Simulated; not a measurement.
# λ, α²F and ρ(T) of BaCo2As2 (I4/mmm)

The plan: relax BaCo2As2 (I4/mmm), check its phonons, and, if the lattice is stable, compute its Eliashberg function and ρ(T).

Program: an electronic-structure code. Level of theory: DFT PBEsol, scalar-relativistic, plane waves, PAW; PAW set soft_1. Results are calculated unless marked as measured.

**What experiment says.**

For BaCo2As2 (CoAs self-flux crystal), “Crystallography and Physical Properties of BaCo2As2, Ba0.94K0.06Co2As2 and Ba0.78K0.22Co2As2” (2014, arxiv:1406.7249) gives, by relaxation calorimetry, fit 0.45-10 K: Sommerfeld coefficient γ (electronic specific heat coefficient per formula unit) 44.39 ± 0.03 mJ/(mol K²).

## (1) The starting structure

Symmetry: I4/mmm, No. 139, tetragonal system. The conventional cell has a = 4.002 Å, b = 4.002 Å, c = 12.391 Å, α = 90.00°, β = 90.00°, γ = 90.00°. Ba has 8 As at 3.43 Å and 8 Co at 3.69 Å nearest. Nearest to Co lie 4 As at 2.31 Å and 4 Co at 2.83 Å and 4 Ba at 3.69 Å. Nearest to As lie 4 Co at 2.31 Å and 4 Ba at 3.43 Å. Farther neighbours are not listed.

## (2) A first look on a coarse mesh

One cheap point first: pressure, gap and cost.

File input.yaml:

```yaml
crystal:
  lattice:
    - [-2.0009678431, 2.0009678431, 6.1956056272]
    - [2.0009678431, -2.0009678431, 6.1956056272]
    - [2.0009678431, 2.0009678431, -6.1956056272]
  atoms:
    - { symbol: Ba, position: [0.0, 0.0, 0.0] }
    - { symbol: Co, position: [0.75, 0.25, 0.5], spin: 3.0 }
    - { symbol: Co, position: [0.25, 0.75, 0.5], spin: 3.0 }
    - { symbol: As, position: [0.65708188, 0.65708188, 0.0] }
    - { symbol: As, position: [0.34291812, 0.34291812, 0.0] }
kpoints:
  mp_grid: { grid: [6, 6, 6] }
hamiltonian:
  xc: pbesol
  pseudopotentials: { kind: paw, paw: { folder: soft_1 }, xc_functional: pbe }
scf:
  occupations: { method: gaussian, width: 0.1 }
  lower_state_search: "off"
output:
  forces: true
  stress: true
  eigenvalues: true
  populations: true
magnetization:
  spin_polarized: true
```

Command:

```console
dft run input.yaml --threads 8 --pin off --max-ram 20480MiB --backend cpu --events-out ev --progress --plain --runs-dir out
```

Numbers of over 12 decimals in the logs are rounded to 6 here.

The log of the run:

```text
[the first part of the log is left out]
  E_paw        = -12141.841305  (= ΣΔE_a)
  E_vpaw       = -1398.118628  (= ΣTr[D̂ρ^β])
  E_aug_tail   = -0.000054  (compensation charges beyond the density's cutoff)
  E_ewald      = -6934.794207
  E_core_change = 2.461137  (= ΣΔE_core)
  E_smearing   = -0.012719  (= −TS)
  E_closure    = -0.000000  (closes the sum)
  Σ components = -25678.055669   (vs F -25678.055669, Δ=0.00e0)
--- Forces (eV/Å), atoms counted from 1 ---
  atom   1  Ba     0.00000000     0.00000000    -0.00000000
  atom   2  Co    -0.00000000    -0.00000000     0.00000000
  atom   3  Co    -0.00000000    -0.00000000     0.00000000
  atom   4  As    -0.00000000     0.00000000    -0.24693610
  atom   5  As     0.00000000     0.00000000     0.24693610
  max |Σ_I F_I| component: 1.11e-16 eV/Å
--- Stress (GPa, compression-positive) ---
       -3.726136       0.000000       0.000000
        0.000000      -3.726136      -0.000000
        0.000000      -0.000000      -2.194646
  P = ⅓ Tr σ = -3.2156 GPa (-32.156 kbar)
--- Band table (eV; the first three rows and the last of 60) ---
  k-point 0 ↑: bands = ["-82.4290", "-82.4223", "-46.0188", "-46.0188", "-45.9772", "-45.9772", "-45.6428", "-45.6343", "-23.2131", "-23.2131", "-23.2113", "-23.2113", "-23.2083", "-23.2062", "-23.2022", "-23.2022", "-23.1921", "-23.1894", "-15.6460", "-1.1394", "-0.6352", "-0.6352", "-0.3127", "1.8195", "7.2094", "8.5730", "8.7795", "8.7795", "9.1568", "9.1568", "9.2376", "10.9030", "11.0524", "11.2147", "11.5212", "11.5212", "11.5582", "12.6321", "14.5461", "14.5461", "15.1667", "15.2483", "15.8451", "16.1891", "16.4870", "17.4137", "17.4137", "17.4554"]
  k-point 1 ↑: bands = ["-82.4282", "-82.4231", "-46.0200", "-46.0074", "-45.9888", "-45.9762", "-45.6417", "-45.6353", "-23.2138", "-23.2129", "-23.2125", "-23.2116", "-23.2074", "-23.2059", "-23.2022", "-23.2020", "-23.1918", "-23.1898", "-15.6166", "-1.0557", "-0.9984", "-0.8022", "0.3054", "1.6362", "7.5370", "8.2374", "8.3308", "8.7412", "8.8942", "9.2720", "9.4793", "10.7924", "11.0048", "11.0807", "11.1183", "11.2018", "11.8955", "12.7142", "13.1829", "14.5047", "15.0367", "15.8395", "16.4923", "16.5956", "16.9550", "17.3621", "17.5281", "18.0868"]
  k-point 2 ↑: bands = ["-82.4265", "-82.4248", "-46.0224", "-46.0120", "-45.9847", "-45.9743", "-45.6395", "-45.6373", "-23.2151", "-23.2149", "-23.2124", "-23.2121", "-23.2059", "-23.2054", "-23.2022", "-23.2016", "-23.1913", "-23.1906", "-15.5587", "-1.2760", "-1.1139", "-0.7665", "1.0165", "1.4461", "6.8683", "6.9526", "8.9161", "8.9992", "9.1303", "9.3788", "9.7842", "10.3323", "10.6796", "10.7251", "10.8401", "11.1019", "11.9294", "12.2357", "12.5468", "12.8889", "15.3752", "16.1079", "16.2326", "16.3888", "16.6378", "17.3734", "19.5055", "19.5060"]
  k-point 29 ↓: bands = ["-81.8062", "-81.7992", "-45.3502", "-45.3502", "-45.3075", "-45.3075", "-45.1620", "-45.1532", "-23.2141", "-23.2141", "-23.2119", "-23.2119", "-23.2071", "-23.2049", "-23.2048", "-23.2031", "-23.1919", "-23.1892", "-15.6387", "-1.5270", "-0.6227", "-0.6227", "0.6474", "1.2340", "7.7144", "8.5442", "8.8454", "8.8454", "9.3830", "9.3830", "9.9738", "11.0470", "11.5869", "11.8745", "12.0219", "12.0219", "12.4001", "12.5099", "13.2913", "14.5467", "14.5467", "15.2130", "16.5601", "17.4443", "17.6906", "17.6906", "17.7191", "17.9629"]
--- Löwdin populations: 5 sites ---
  site symbol       q [e]    m [muB]
     0     Ba      8.3705     0.0069
     1     Co     16.5851     0.5245
     2     Co     16.5851     0.5245
     3     As     15.7626     0.0237
     4     As     15.7626     0.0237
  spilling = 0.012622 (of n_electrons = 74.000000)
```

Wall time 5.6 s (8 threads of Arm Neoverse V2, shared host); peak memory 0.76 GiB; 38 s of CPU time.

Numbers from this step:

```
magnetization          : 1.085 μB
absolute magnetization : 1.178 μB
site moments           : 0.01227, 0.5277, 0.5277, -0.001793, -0.001793 μB
pressure               : -3.216 GPa
volume per atom        : 19.85 Å³/atom
metallic on mesh       : yes
gap on the k-mesh      : 0 eV
```

The start is at -3.2 GPa on this mesh and has no gap.

## (3) Relaxation

The structure is brought to rest under this functional.

input.yaml, the sections that differ from step 2:

```yaml
crystal:
  lattice:
    - [-2.0009678431, 2.0009678431, 6.1956056272]
    - [2.0009678431, -2.0009678431, 6.1956056272]
    - [2.0009678431, 2.0009678431, -6.1956056272]
  atoms:
    - { symbol: Ba, position: [0.0, 0.0, 0.0] }
    - { symbol: Co, position: [0.75, 0.25, 0.5], spin: 0.58 }
    - { symbol: Co, position: [0.25, 0.75, 0.5], spin: 0.58 }
    - { symbol: As, position: [0.65708188, 0.65708188, 0.0] }
    - { symbol: As, position: [0.34291812, 0.34291812, 0.0] }
kpoints:
  mp_grid: { grid: [10, 10, 10] }
scf:
  occupations: { method: gaussian, width: 0.1 }
relax:
  adjacent_minimum: "off"
  f_tol: 0.005
  max_steps: 80
  cell: { stress_tol: 0.05 }
# hamiltonian, output, magnetization: as in step 2
```

The log of the run:

```text
basis.fft_grid_basis auto: the FFT boxes are laid along the combinations [[1, 0, 1], [0, 1, 1], [0, 0, 1]] of the cell's own vectors, 4.002, 4.002 and 6.811 Å long. The dense box has 27×27×48 points. Along the cell's own vectors, as sized, it would have 48×48×48, 3.16 times as many. Of the 16 symmetry operations that the crystal satisfies within crystal.symmetry.tolerance (time reversal apart; of a slab, those that k [...]
[...]
Crystal: 5 atoms, lattice volume = 99.226 Å³
Basis set: ecut = 420 eV, 1953 PW (Γ), FFT grids on a1+a3, a2+a3, a3, exchange–correlation on 54×54×96 points (8 copies of the dense FFT grid, shifted against one another)
Bands: 46, of which v1, the nominal top of the filled ones, is band 37 counted from 1 (36 counted from 0)
Symmetry: 16 space group operations
[...]
k-points: 102 of 1000
[...]
Starting moments: Σ|m| = 1.16 μB on 2 of 5 sites
[...]
SCF iter   1: F=—  HF=-25676.924919 eV  |F-HF|=—  |Δ(HF+E_count)|=         —  Δρ=2.71e-2 (↑2.71e-2 ↓2.66e-2)  dr2=7.08e0  dr2_m=6.34e-3  M=1.007 μB ∫|m|=1.147 μB  β_m=0.30  ethr=3.10e-3  ⟨swp⟩=9.8  Hψ=42569  notcnv=0  defer=42
[...]
spin=Collinear: Kerker preconditioning applied to the charge; magnetization (m = ρ↑ − ρ↓) channel mixes plain (no charge-response kernel on spin).
SCF iter   2: F=—  HF=-25675.884919 eV  |F-HF|=—  |Δ(HF+E_count)|=    1.04e0  Δρ=2.31e-2 (↑2.31e-2 ↓2.12e-2)  dr2=2.93e0  dr2_m=1.84e-2  M=1.103 μB ∫|m|=1.211 μB  β_m=0.38  ethr=3.10e-3  ⟨swp⟩=2.8  Hψ=14224  notcnv=0  defer=626
[...]
SCF iter  15: F=-25678.049568 eV  HF=-25678.049568 eV  |F-HF|=6.88e-9  |Δ(HF+E_count)|=   4.19e-9  Δρ=1.34e-6 (↑1.34e-6 ↓1.32e-6)  dr2=7.24e-9  dr2_m=6.23e-12  M=1.089 μB ∫|m|=1.181 μB  ethr=6.95e-11  ⟨swp⟩=10.5  Hψ=38989  notcnv=0
SCF 1 converged in 15 iterations: F = -25678.049568 eV  dr2 = 7.24e-9
[...]
relax step   1: F+E_penalty+E_count = -25678.04956777 eV  Δ(F+E_penalty+E_count) = +0.000e0 eV  max|allowed force component| = 2.547e-1 eV/Å  Δτ_max = 0.0000 Å  P = -3.206 GPa  Ω = 99.226 Å³  (15 SCF iters, dr2 threshold 1.00e-7 eV, accepted)
Crystal: 5 atoms, lattice volume = 93.159 Å³
Basis set: ecut = 420 eV, 1857 PW (Γ), FFT grids on a1+a3, a2+a3, a3, exchange–correlation on 54×54×96 points (8 copies of the dense FFT grid, shifted against one another)
[...]
Starting moments: Σ|m| = 1.16 μB on 2 of 5 sites; this step starts from the density that it was given
[...]
iter 1 solved again at ethr=4.88e-5 eV; its pass at ethr=3.10e-3 eV (dr2=3.61e-2 eV) is discarded
[...]
SCF iter  11: F=-25678.117075 eV  HF=-25678.117075 eV  |F-HF|=1.63e-9  |Δ(HF+E_count)|=   1.71e-8  Δρ=6.18e-7 (↑5.47e-7 ↓6.18e-7)  dr2=2.14e-9  dr2_m=3.81e-12  M=0.879 μB ∫|m|=0.966 μB  ethr=8.90e-11  ⟨swp⟩=2.0  Hψ=28200  notcnv=0
the search or the solves at the SCF's close seem to have found levels that the self-consistency loop had missed (the run counts 2). By its estimate they hold under 1e-12 electrons; where the run keeps them, the occupations were computed again with them
SCF 2 converged in 11 iterations: F = -25678.117075 eV  dr2 = 2.14e-9
relax step   2: F+E_penalty+E_count = -25678.11707501 eV  Δ(F+E_penalty+E_count) = -6.751e-2 eV  max|allowed force component| = 1.532e-1 eV/Å  Δτ_max = 0.0820 Å  P = +0.269 GPa  Ω = 93.159 Å³  energy of the carried Pulay correction = +2.115e-3 eV  (11 SCF iters, dr2 threshold 5.00e-7 eV, accepted)
Crystal: 5 atoms, lattice volume = 94.057 Å³
Basis set: ecut = 420 eV, 1881 PW (Γ), FFT grids on a1+a3, a2+a3, a3, exchange–correlation on 54×54×96 points (8 copies of the dense FFT grid, shifted against one another)
[...]
SCF iter   9: F=-25678.130521 eV  HF=-25678.130521 eV  |F-HF|=2.08e-7  |Δ(HF+E_count)|=   8.14e-8  Δρ=9.05e-6 (↑9.05e-6 ↓6.11e-6)  dr2=2.26e-7  dr2_m=1.99e-9  M=0.852 μB ∫|m|=0.935 μB  ethr=1.16e-10  ⟨swp⟩=2.1  Hψ=31075  notcnv=0
[...]
SCF 3 converged in 9 iterations: F = -25678.130521 eV  dr2 = 2.26e-7
relax step   3: F+E_penalty+E_count = -25678.13052088 eV  Δ(F+E_penalty+E_count) = -1.345e-2 eV  max|allowed force component| = 2.030e-2 eV/Å  Δτ_max = 0.0186 Å  P = -0.071 GPa  Ω = 94.057 Å³  energy of the carried Pulay correction = +1.793e-3 eV  (9 SCF iters, dr2 threshold 5.00e-7 eV, accepted)
[...]
relax step   4: F+E_penalty+E_count = -25678.13775762 eV  Δ(F+E_penalty+E_count) = -7.237e-3 eV  max|allowed force component| = 7.409e-2 eV/Å  Δτ_max = 0.0004 Å  P = +0.009 GPa  Ω = 94.057 Å³  energy of the carried Pulay correction = +1.793e-3 eV  (10 SCF iters, dr2 threshold 5.00e-7 eV, accepted)
[...]
relax step   5: F+E_penalty+E_count = -25678.13988499 eV  Δ(F+E_penalty+E_count) = -2.127e-3 eV  max|allowed force component| = 2.176e-2 eV/Å  Δτ_max = 0.0087 Å  P = -0.053 GPa  Ω = 93.840 Å³  energy of the carried Pulay correction = +1.871e-3 eV  (11 SCF iters, dr2 threshold 3.43e-7 eV, accepted)
[...]
relax step   6: F+E_penalty+E_count = -25678.14027231 eV  Δ(F+E_penalty+E_count) = -3.873e-4 eV  max|allowed force component| = 4.788e-3 eV/Å  Δτ_max = 0.0044 Å  P = -0.017 GPa  Ω = 93.655 Å³  energy of the carried Pulay correction = +1.937e-3 eV  (10 SCF iters, dr2 threshold 2.96e-8 eV, accepted)
[...]
relax step   7: F+E_penalty+E_count = -25678.14036533 eV  Δ(F+E_penalty+E_count) = -9.302e-5 eV  max|allowed force component| = 1.430e-3 eV/Å  Δτ_max = 0.0021 Å  P = +0.000 GPa  Ω = 93.563 Å³  energy of the carried Pulay correction = +1.970e-3 eV  (14 SCF iters, accepted)
[...]
SCF iter  12: F=-25678.138687 eV  HF=-25678.138687 eV  |F-HF|=0.00e0  |Δ(HF+E_count)|=    0.00e0  Δρ=3.41e-8 (↑3.41e-8 ↓2.51e-8)  dr2=3.33e-12  dr2_m=2.04e-14  M=0.538 μB ∫|m|=0.590 μB  ethr=1.00e-12  ⟨swp⟩=2.3  Hψ=27743  notcnv=0
SCF 8 converged in 12 iterations: F = -25678.138687 eV  dr2 = 3.33e-12
relax step   8: F+E_penalty+E_count = -25678.13868688 eV  Δ(F+E_penalty+E_count) = +1.678e-3 eV  max|allowed force component| = 1.517e-3 eV/Å  Δτ_max = 0.0000 Å  P = -0.003 GPa  Ω = 93.563 Å³  stress off target by 1.89e-2 GPa  SCF on the basis re-selected at this cell (its energy is not comparable with the rows above)  (12 SCF iters)
basis re-selected at this cell: Δ(F+E_penalty+E_count) = +1.678e-3 eV, ΔP = -0.004 GPa vs the last step (what re-selecting the basis moved, of the pressure what is left beyond the Pulay correction that the steps carried, after the strain that the cell walked since its last selection, with what the two solves' SCF thresholds leave and, on support functions, any second-order correction that the steps lacked; it is no m [...]
SCF converged after 12 iterations
Magnetization: 0.5385 μB (37.2692 up, 36.7308 down)
Absolute magnetization: 0.5904 μB (∫|ρ↑−ρ↓|, with the PAW one-centre terms)
[...]
Per-site moments (μB) at R_I (Å): [(0.012984, 1.370201), (0.249593, 0.947278), (0.249593, 0.947278), (0.000456745, 0.947278), (0.000456745, 0.947278)]
Free energy (F): -25678.138687 eV
[...]
Internal energy: -25678.113629 eV  (E = F + TS)
E sigma→0 (E₀):  -25678.126158 eV
Entropy (-TS):   -0.025058 eV (-5.012 meV/atom)
Fermi energy:    13.292073 eV
[...]
--- Forces (eV/Å), atoms counted from 1 ---
  atom   1  Ba    -0.00000000     0.00000000     0.00000000
  atom   2  Co     0.00000000    -0.00000000     0.00000000
  atom   3  Co     0.00000000    -0.00000000    -0.00000000
  atom   4  As     0.00000000    -0.00000000    -0.00151666
  atom   5  As    -0.00000000    -0.00000000     0.00151666
  max |Σ_I F_I| component: 6.15e-18 eV/Å
--- Stress (GPa, compression-positive) ---
       -0.014318       0.000000      -0.000000
        0.000000      -0.014318       0.000000
       -0.000000      -0.000000       0.018941
  P = ⅓ Tr σ = -0.0032 GPa (-0.032 kbar)
--- Band table (eV; the first three rows and the last of 204) ---
  k-point 0 ↑: bands = [... 33 lower, 12.3667, 12.5634, 12.5634, 12.8473, 13.3833, 15.4609, 15.6038, 15.6038, ... 5 higher]
  k-point 1 ↑: bands = [... 33 lower, 12.2683, 12.2997, 12.3666, 13.0416, 13.5081, 14.7334, 15.3321, 15.7027, ... 5 higher]
  k-point 2 ↑: bands = [... 33 lower, 11.9731, 12.0500, 12.0702, 13.1569, 13.5817, 14.0423, 14.9336, 16.1855, ... 5 higher]
  k-point 101 ↓: bands = [... 33 lower, 12.5469, 12.9202, 12.9202, 12.9532, 13.3073, 13.9968, 15.2833, 15.2833, ... 5 higher]
--- Relaxed structure (7 steps of the walk, 7 accepted, 1 SCFs on fresh bases) ---
  F+E_penalty+E_count = -25678.13868688 eV   max|allowed force component| = 1.517e-3 eV/Å   (the final SCF, on the basis selected at the relaxed cell)
  cell:  # Å, volume = 93.5629 Å³
    - [-1.922571, 1.922571, 6.328179]
    - [1.922571, -1.922571, 6.328179]
    - [1.922571, 1.922571, -6.328179]
  atoms:
    - { symbol: Ba, position: [0, 0, 0] }
    - { symbol: Co, position: [0.75, 0.250000, 0.500000] }
    - { symbol: Co, position: [0.250000, 0.75, 0.500000] }
    - { symbol: As, position: [0.650768, 0.650768, 0] }
    - { symbol: As, position: [0.349232, 0.349232, 0] }
--- Löwdin populations: 5 sites ---
  site symbol       q [e]    m [muB]
     0     Ba      8.3495     0.0041
     1     Co     16.5792     0.2489
     2     Co     16.5792     0.2489
     3     As     15.7583     0.0158
     4     As     15.7583     0.0158
  spilling = 0.013184 (of n_electrons = 74.000000)
```

Run time: 87 s. Hardware: 8 threads; peak memory 1.2 GiB; 11 min of CPU time.

The steps of the relaxation:

```csv
step,energy less that of the first step (eV),largest force component (eV/Å),pressure (GPa),volume (Å³)
1,0.0000,0.2547,-3.21,99.23
2,-0.0675,0.1532,0.27,93.16
3,-0.0810,0.0203,-0.07,94.06
4,-0.0882,0.0741,0.01,94.06
5,-0.0903,0.0218,-0.05,93.84
6,-0.0907,0.0048,-0.02,93.65
7,-0.0908,0.0014,0.00,93.56
8*,-0.0891,0.0015,0.00,93.56
```

Relaxation steps marked * repeat the geometry before them on a plane-wave basis chosen anew for their cell, so energy and pressure can jump there.

The run keeps the 16 symmetry operations that it works with, so distortions that break them were not tested.

```csv
"conventional cell, symmetrised",before,after,change
a (Å),4.002,3.845,-3.9 %
b (Å),4.002,3.845,-3.9 %
c (Å),12.391,12.656,+2.1 %
volume (Å³/atom),19.85,18.71,-5.7 %
```

The atoms that moved most (Å, as changes of fractional coordinates times the final cell):

```csv
atom,dx,dy,dz,length
As4,0.000,0.000,-0.080,0.080
As5,0.000,0.000,0.080,0.080
```

Numbers from this step:

- magnetization: 0.5385 μB
- absolute magnetization: 0.5904 μB
- site moments: 0.01298, 0.2496, 0.2496, 4.57e-4, 4.57e-4 μB
- pressure: -0.003232 GPa
- volume per atom: 18.71 Å³/atom

The largest force is now 0.0015 eV/Å and the largest stress component 0.019 GPa.

## (4) Tight relaxation

Residual forces and stress shift phonon frequencies, so the cell is relaxed again, with tight thresholds and the mesh and smearing of this input.

input.yaml, the sections that differ from step 3:

```yaml
crystal:
  lattice:
    - [-1.9225709515, 1.9225709515, 6.3281791227]
    - [1.9225709515, -1.9225709515, 6.3281791227]
    - [1.9225709515, 1.9225709515, -6.3281791227]
  atoms:
    - { symbol: Ba, position: [0.0, 0.0, 0.0] }
    - { symbol: Co, position: [0.75, 0.25, 0.5], spin: 0.27 }
    - { symbol: Co, position: [0.25, 0.75, 0.5], spin: 0.27 }
    - { symbol: As, position: [0.6507680084, 0.6507680084, 0.0] }
    - { symbol: As, position: [0.3492319916, 0.3492319916, 0.0] }
kpoints:
  mp_grid: { grid: [12, 12, 12] }
scf:
  occupations: { method: gaussian, width: 0.15 }
relax:
  adjacent_minimum: "off"
  f_tol: 0.001
  max_steps: 60
  cell: { stress_tol: 0.01 }
# hamiltonian, output, magnetization: as in step 3
```

The log of the run:

```text
[the first part of the log is left out]
  atom   4  As     0.00000000    -0.00000000    -0.00068565
  atom   5  As    -0.00000000    -0.00000000     0.00068565
  max |Σ_I F_I| component: 2.71e-18 eV/Å
--- Stress (GPa, compression-positive) ---
       -0.004037       0.000000       0.000000
        0.000000      -0.004037      -0.000000
        0.000000      -0.000000       0.008686
  P = ⅓ Tr σ = 0.0002 GPa (0.002 kbar)
--- Band table (eV; the first three rows and the last of 326) ---
[...]
- [1.910988, -1.910988, 6.384768]
    - [1.910988, 1.910988, -6.384768]
  atoms:
    - { symbol: Ba, position: [0, 0, 0] }
    - { symbol: Co, position: [0.75, 0.250000, 0.5] }
    - { symbol: Co, position: [0.250000, 0.75, 0.5] }
    - { symbol: As, position: [0.650191, 0.650191, 0] }
    - { symbol: As, position: [0.349809, 0.349809, 0] }
--- Löwdin populations: 5 sites ---
  site symbol       q [e]    m [muB]
     0     Ba      8.3467    -0.0000
     1     Co     16.5762    -0.0000
     2     Co     16.5762    -0.0000
     3     As     15.7575    -0.0000
     4     As     15.7575    -0.0000
  spilling = 0.013324 (of n_electrons = 74.000000)
```

It took 2.1 min on 8 threads; peak memory 1.3 GiB.

Relaxation path:

```csv
step,energy less that of the first step (eV),largest force component (eV/Å),pressure (GPa),volume (Å³)
1,0.0000,0.0313,-0.06,93.56
2,-0.0007,0.0229,-0.02,93.43
3,0.0073,0.1501,0.24,92.70
4,-0.0017,0.0206,-0.06,93.38
5,-0.0016,0.0315,0.08,93.10
6,-0.0020,0.0007,0.00,93.27
7,-0.0019,0.0007,0.00,93.27
```

The log counts 1 steps on a newly chosen plane-wave basis, not all of them marked here; energy and pressure can jump at such steps. Relaxation steps 3, 5 were tried and not accepted.

```csv
"conventional cell, symmetrised",before,after,change
a (Å),3.845,3.822,-0.6 %
b (Å),3.845,3.822,-0.6 %
c (Å),12.656,12.770,+0.9 %
volume (Å³/atom),18.71,18.65,-0.3 %
```

Final coordinates:

```cif
data_structure
_symmetry_space_group_name_H-M 'P 1'
_symmetry_Int_Tables_number 1
_cell_length_a 6.9332
_cell_length_b 6.9332
_cell_length_c 6.9332
_cell_angle_alpha 148.001
_cell_angle_beta 148.001
_cell_angle_gamma 45.884
_cell_volume 93.27
loop_
_atom_site_label
_atom_site_type_symbol
_atom_site_fract_x
_atom_site_fract_y
_atom_site_fract_z
_atom_site_occupancy
Ba1 Ba 0.00000 0.00000 0.00000 1
Co2 Co 0.75000 0.25000 0.50000 1
Co3 Co 0.25000 0.75000 0.50000 1
As4 As 0.65019 0.65019 0.00000 1
As5 As 0.34981 0.34981 0.00000 1
```

This step gave:

```
pressure        : 2.04e-4 GPa
volume per atom : 18.65 Å³/atom
```

The largest force is now 6.9e-4 eV/Å and the largest stress component 0.0087 GPa, small enough for phonons.

(Part 1 of 3 ends here.)

[Logs are printed without paths, hosts, clocks, repeated set-up lines and the standing remarks that a program may print on its own settings, such as how far it seeks lower states.]

[Hosts, paths, dates, database ids (printed as entryN), source tags and the programs' standing remarks are cut or masked in the printed files.]
